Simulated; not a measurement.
TiO2 (I4/m), computed twice by G0W0.

Symmetry: I4/m, No. 87, tetragonal system. The conventional cell has a = 8.702 Å, b = 8.702 Å, c = 3.775 Å, α = 90.00°, β = 90.00°, γ = 90.00°. Nearest to Ti lie 6 O at 1.80 to 2.26 Å. Nearest to O lie 4 Ti at 1.95 to 2.26 Å. O has 2 Ti at 1.80 to 1.81 Å nearest. Farther neighbours and most contacts between anions are not listed.

```xyz
12
Lattice="-4.3508 4.3508 1.8876 4.3508 -4.3508 1.8876 4.3508 4.3508 -1.8876" Properties=species:S:1:pos:R:3 pbc="T T T"
Ti    0.0248    2.5433    0.0000
Ti    6.1582    0.0248    0.0000
Ti   -1.8075    4.3259    1.8876
Ti    4.3259    1.8075    1.8876
O     1.3121    4.3409    0.0000
O     2.9620   -2.9441    1.8876
O     4.3606    1.3121    0.0000
O     1.4067    1.3888    0.0000
O     2.9441    2.9620    1.8876
O    -0.0099    3.0387    1.8876
O     1.3888    7.2948    0.0000
O     3.0387    0.0099    1.8876
```

The cell and positions are those that the Materials Project relaxed with its own functionals (PBE, PBE+U or r2SCAN), kept fixed. This is not the form that TiO2 usually takes at ambient conditions.

The first (start LDA, 4×4×4 mesh, 114 empty bands, screening to 150 eV, PAW set soft_1 files; 1 × NVIDIA H100 80GB HBM3 (shared by 6 runs) with 2 threads of AMD EPYC 7R13 (Zen 3), shared host) gave, on its mesh: starting gap 1.53 eV, G0W0 gap 3.31 eV, RPA ε∞ (mean) 6.12, 28 s.

The second gave: starting gap 1.53 eV, G0W0 gap 3.34 eV, RPA ε∞ (mean) 6.31, 85 s.

Q: What was changed in the input? Choose among start, files, mesh, bands and cutoff, frequency model or another key.

Changed: empty bands from 114 to 596 and screening cutoff (eV) from 150 to 50. The starting gap stayed, which rules out the functional and points to the GW step. Other changes could give like numbers; this is the one that was made.

Limits: not at the basis limit.

[Paths, hosts, dates, memory and timing lines, banners, echoed tables and standing remarks are left out of the program output.]

[Logs are printed without paths, hosts, clocks, repeated set-up lines and the standing remarks that a program may print on its own settings, such as how far it seeks lower states.]

[Runs of the session that timed out or met a known fault of the program may be left out.]

[Cells called generated may have been cut or substituted from an entry of the Crystallography Open Database or the Materials Project.]

[Hosts, paths, dates, database ids (printed as entryN), source tags and the programs' standing remarks are cut or masked in the printed files.]
